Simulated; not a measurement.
# Collinear magnetic orders of MnS (Rambergite) in P6_3mc, not its usual structure, part 2 of 2

Wanted: the moments of MnS (Rambergite) in P6_3mc, not its usual structure and the energy of each order that was tried.

Plane-wave spin-polarised DFT; first run at PBEsol with U = 4 eV on Mn d; each input names its own settings.

So far, largest site moment (μB): step 2 (run 1 (ferro ++)) 4.33; step 4 (order 3, typed as antiferro q=(0,0,1/2) +−+−) 4.31; step 5 (order 4, typed as antiferro q=(0,1/2,1/2) +−+−) 4.27; step 6 (run 5 (antiferro q=(0,1/2,0) +−+−)) 4.28; step 7 (run 6 (antiferro +−)) 4.29.

The database entry behind the starting cell differs from later determinations by our own check (about 0.3 % short against later determinations), so it need not match the best structure at ambient conditions.

In doubt: couplings from runs with rigid moments are approximate, which bears on exchange couplings and what follows from them.

## Step 8: Start 7: antiferro q=(0,0,1/2) +−+−

The same order again, its shells started from the orbital state of the lowest run.

The input, input.yaml:

```yaml
crystal:
  lattice:
    - [3.976, 0.0, 0.0]
    - [-1.988, 3.4433170054, 0.0]
    - [0.0, 0.0, 12.864]
  atoms:
    - { symbol: Mn, position: [0.3333333333, 0.6666666667, 0.0], spin: 4.5 }
    - { symbol: Mn, position: [0.3333333333, 0.6666666667, 0.5], spin: -4.5 }
    - { symbol: Mn, position: [0.6666666667, 0.3333333333, 0.25], spin: 4.5 }
    - { symbol: Mn, position: [0.6666666667, 0.3333333333, 0.75], spin: -4.5 }
    - { symbol: S, position: [0.3333333333, 0.6666666667, 0.1925] }
    - { symbol: S, position: [0.3333333333, 0.6666666667, 0.6925] }
    - { symbol: S, position: [0.6666666667, 0.3333333333, 0.4425] }
    - { symbol: S, position: [0.6666666667, 0.3333333333, 0.9425] }
magnetization:
  spin_polarized: true
kpoints:
  mp_grid: { grid: [8, 8, 2] }
hamiltonian:
  xc: pbesol
  hubbard:
    occupation_matrices:
      a0_more:
        matrix:
          - [0.9915, 0.0, -0.0003, 0.0004, 0.0]
          - [0.0, 0.9947, 0.0, 0.0, 0.002]
          - [-0.0003, 0.0, 0.9941, 0.0029, 0.0]
          - [0.0004, 0.0, 0.0029, 0.9912, 0.0]
          - [0.0, 0.002, 0.0, 0.0, 0.992]
      a0_less:
        matrix:
          - [0.0828, 0.0, 0.0012, -0.0013, 0.0]
          - [0.0, 0.0439, 0.0, 0.0, -0.0221]
          - [0.0012, 0.0, 0.0457, -0.0266, 0.0]
          - [-0.0013, 0.0, -0.0266, 0.0739, 0.0]
          - [0.0, -0.0221, 0.0, 0.0, 0.0715]
      a1_more:
        matrix:
          - [0.9915, 0.0, -0.0002, -0.0004, 0.0]
          - [0.0, 0.9944, 0.0, 0.0, -0.0022]
          - [-0.0002, 0.0, 0.9941, -0.0028, 0.0]
          - [-0.0004, 0.0, -0.0028, 0.9912, 0.0]
          - [0.0, -0.0022, 0.0, 0.0, 0.9923]
      a1_less:
        matrix:
          - [0.0835, 0.0, 0.0004, 0.0024, 0.0]
          - [0.0, 0.045, 0.0, 0.0, 0.0225]
          - [0.0004, 0.0, 0.0467, 0.0268, 0.0]
          - [0.0024, 0.0, 0.0268, 0.0736, 0.0]
          - [0.0, 0.0225, 0.0, 0.0, 0.0694]
    sites:
      - { site: 0, l: d, u_eff: 4.0, starting_ns: [{ spin: up, occupation_matrix: a0_more }, { spin: down, occupation_matrix: a0_less }] }
      - { site: 1, l: d, u_eff: 4.0, starting_ns: [{ spin: up, occupation_matrix: a0_less }, { spin: down, occupation_matrix: a0_more }] }
      - { site: 2, l: d, u_eff: 4.0, starting_ns: [{ spin: up, occupation_matrix: a1_more }, { spin: down, occupation_matrix: a1_less }] }
      - { site: 3, l: d, u_eff: 4.0, starting_ns: [{ spin: up, occupation_matrix: a1_less }, { spin: down, occupation_matrix: a1_more }] }
    projectors: ortho-atomic
  pseudopotentials: { kind: paw, paw: { folder: soft_1 }, xc_functional: pbe }
scf:
  occupations: { method: fermi_dirac, width: 0.05 }
  lower_state_search: "off"
checkpoint:
  write: ground.run
  compress: false
  write_wavefunctions: false
  write_every: 100000
```

On the command line:

```bash
$ dft run input.yaml --threads 4 --pin off --max-ram 8192MiB --backend cpu --events-out ev --progress --plain --runs-dir out
```

Wall time 8.1 s (4 threads of AMD EPYC 9R14 (Zen 4), shared host); peak memory 1.1 GiB.

The run ends antiferromagnetic, with moments up to 4.31 μB, 14.8 meV an atom below the first run in free energy.

It ends on the same state as the earlier run of this order.

## Step 9: Run 8 (ferro ++)

The same order again, its shells started from the orbital state of the lowest run.

The input, input.yaml:

```yaml
crystal:
  lattice:
    - [3.976, 0.0, 0.0]
    - [-1.988, 3.4433170054, 0.0]
    - [0.0, 0.0, 6.432]
  atoms:
    - { symbol: Mn, position: [0.3333333333, 0.6666666667, 0.0], spin: 4.5 }
    - { symbol: Mn, position: [0.6666666667, 0.3333333333, 0.5], spin: 4.5 }
    - { symbol: S, position: [0.3333333333, 0.6666666667, 0.385] }
    - { symbol: S, position: [0.6666666667, 0.3333333333, 0.885] }
magnetization:
  spin_polarized: true
kpoints:
  mp_grid: { grid: [8, 8, 4] }
hamiltonian:
  xc: pbesol
  hubbard:
    occupation_matrices:
      a0_more:
        matrix:
          - [0.9915, 0.0, -0.0003, 0.0004, 0.0]
          - [0.0, 0.9947, 0.0, 0.0, 0.002]
          - [-0.0003, 0.0, 0.9941, 0.0029, 0.0]
          - [0.0004, 0.0, 0.0029, 0.9912, 0.0]
          - [0.0, 0.002, 0.0, 0.0, 0.992]
      a0_less:
        matrix:
          - [0.0828, 0.0, 0.0012, -0.0013, 0.0]
          - [0.0, 0.0439, 0.0, 0.0, -0.0221]
          - [0.0012, 0.0, 0.0457, -0.0266, 0.0]
          - [-0.0013, 0.0, -0.0266, 0.0739, 0.0]
          - [0.0, -0.0221, 0.0, 0.0, 0.0715]
      a1_more:
        matrix:
          - [0.9915, 0.0, -0.0002, -0.0004, 0.0]
          - [0.0, 0.9944, 0.0, 0.0, -0.0022]
          - [-0.0002, 0.0, 0.9941, -0.0028, 0.0]
          - [-0.0004, 0.0, -0.0028, 0.9912, 0.0]
          - [0.0, -0.0022, 0.0, 0.0, 0.9923]
      a1_less:
        matrix:
          - [0.0835, 0.0, 0.0004, 0.0024, 0.0]
          - [0.0, 0.045, 0.0, 0.0, 0.0225]
          - [0.0004, 0.0, 0.0467, 0.0268, 0.0]
          - [0.0024, 0.0, 0.0268, 0.0736, 0.0]
          - [0.0, 0.0225, 0.0, 0.0, 0.0694]
    sites:
      - { site: 0, l: d, u_eff: 4.0, starting_ns: [{ spin: up, occupation_matrix: a0_more }, { spin: down, occupation_matrix: a0_less }] }
      - { site: 1, l: d, u_eff: 4.0, starting_ns: [{ spin: up, occupation_matrix: a1_more }, { spin: down, occupation_matrix: a1_less }] }
    projectors: ortho-atomic
  pseudopotentials: { kind: paw, paw: { folder: soft_1 }, xc_functional: pbe }
scf:
  occupations: { method: fermi_dirac, width: 0.05 }
  lower_state_search: "off"
checkpoint:
  write: ground.run
  compress: false
  write_wavefunctions: false
  write_every: 100000
```

Run time: 6 s. Hardware: 4 threads; peak memory 0.69 GiB.

The run ends ferromagnetic, with moments up to 4.33 μB.

It ends on the same state as the earlier run of this order.

## Step 10: Energies of the orders

Lowest of the starts tried; no proof of the ground state. Ranking, by row:

```
                 typed order        final state  order kept  energy over the lowest (meV an atom)  energy (meV a magnetic atom)  largest moment (μB)  net moment (μB a cell)  atoms
antiferro q=(0,1/2,1/2) +-+-  antiferromagnetic         yes                                     0                             0                4.274                       0      8
  antiferro q=(0,1/2,0) +-+-  antiferromagnetic         yes                                 4.803                         9.607                 4.28                       0      8
                antiferro +-  antiferromagnetic         yes                                 12.96                         25.93                4.291                       0      4
  antiferro q=(0,0,1/2) +-+-  antiferromagnetic         yes                                 24.87                         49.75                 4.31                       0      8
                    ferro ++      ferromagnetic         yes                                 39.67                         79.34                4.334                      10      4
```

## Step 11: Do the couplings give these energies?

Couplings from a run on the lowest state (rigid moments), the nearest shells, then any above a tenth of the largest J:

```
 pair  distance (Å)  mean J (meV)  range within the shell (meV)
Mn–Mn          3.95         -4.53                          0.15
Mn–Mn          3.98         -6.47                          0.18
Mn–Mn          5.61        0.0376                         0.061
Mn–Mn          6.43        -0.303                             0
Mn–Mn          6.87        0.0206                         0.043
Mn–Mn          6.89        0.0392                        0.0064
Mn–Mn          7.56       -0.0476                         0.024
Mn–Mn          7.95       -0.0227                        0.0067
```

With E = −Σ J e·e over ordered pairs, summed pair by pair out to 9.92 Å, the orders cost (meV a magnetic atom):

```
                 typed order  self-consistent  from the couplings
antiferro q=(0,1/2,1/2) +-+-              0.0                 0.0
  antiferro q=(0,1/2,0) +-+-              9.6                10.6
                antiferro +-             25.9                26.3
  antiferro q=(0,0,1/2) +-+-             49.7                50.3
                    ferro ++             79.3                79.9
```

## Step 12: Outcome

```yaml
lowest_state_found: antiferromagnetic (typed antiferro q=(0,1/2,1/2) +−+−)
largest_site_moment_in_that_state: 4.27 μB
net_moment_a_cell_in_that_state: 0 μB
next_state: antiferromagnetic, 9.61 meV a magnetic atom higher
```

**Reading.** Of the runs that finished, the antiferromagnetic state from the start «antiferro q=(0,1/2,1/2) +−+−» lies lowest, with moments up to 4.27 μB, 9.6 meV a magnetic atom below the next, another antiferromagnetic state. The moments on Mn change by no more than 2 % between the orders, so they keep their size. A coupling run on the lowest state with moments reads a negative rotation (-37 meV a cell at q = (0.25, -0.38, 0.25) of its cell, a point of a coarse mesh), so another order, collinear or not, may lie lower; for orders in the ranking the self-consistent energies outweigh this reading. The couplings rank the orders as the self-consistent runs do; the largest miss is 0.958 meV, on an order at 9.61 meV.

What this leaves open: The k meshes of the cells are not all equivalent, which blurs small differences. Only 5 distinct end states were reached, which is no proof of the ground state: further patterns and wavevectors are not in the ranking. The cell is a database entry; whether it is the phase that this substance takes at low temperature was not checked, so the results belong to this structure alone. The program's own search for lower states was off in the run that this rests on.

[Logs and program files are shortened in this print: banners, set-up blocks, solver, clock and traceback lines can be left out without a mark of their own.]

[Logs are printed without paths, hosts, clocks, repeated set-up lines and the standing remarks that a program may print on its own settings, such as how far it seeks lower states.]

[Hosts, paths, dates, database ids (printed as entryN), source tags and the programs' standing remarks are cut or masked in the printed files.]

[Where a cell is said to come from a database of computed structures, the database is the Materials Project.]
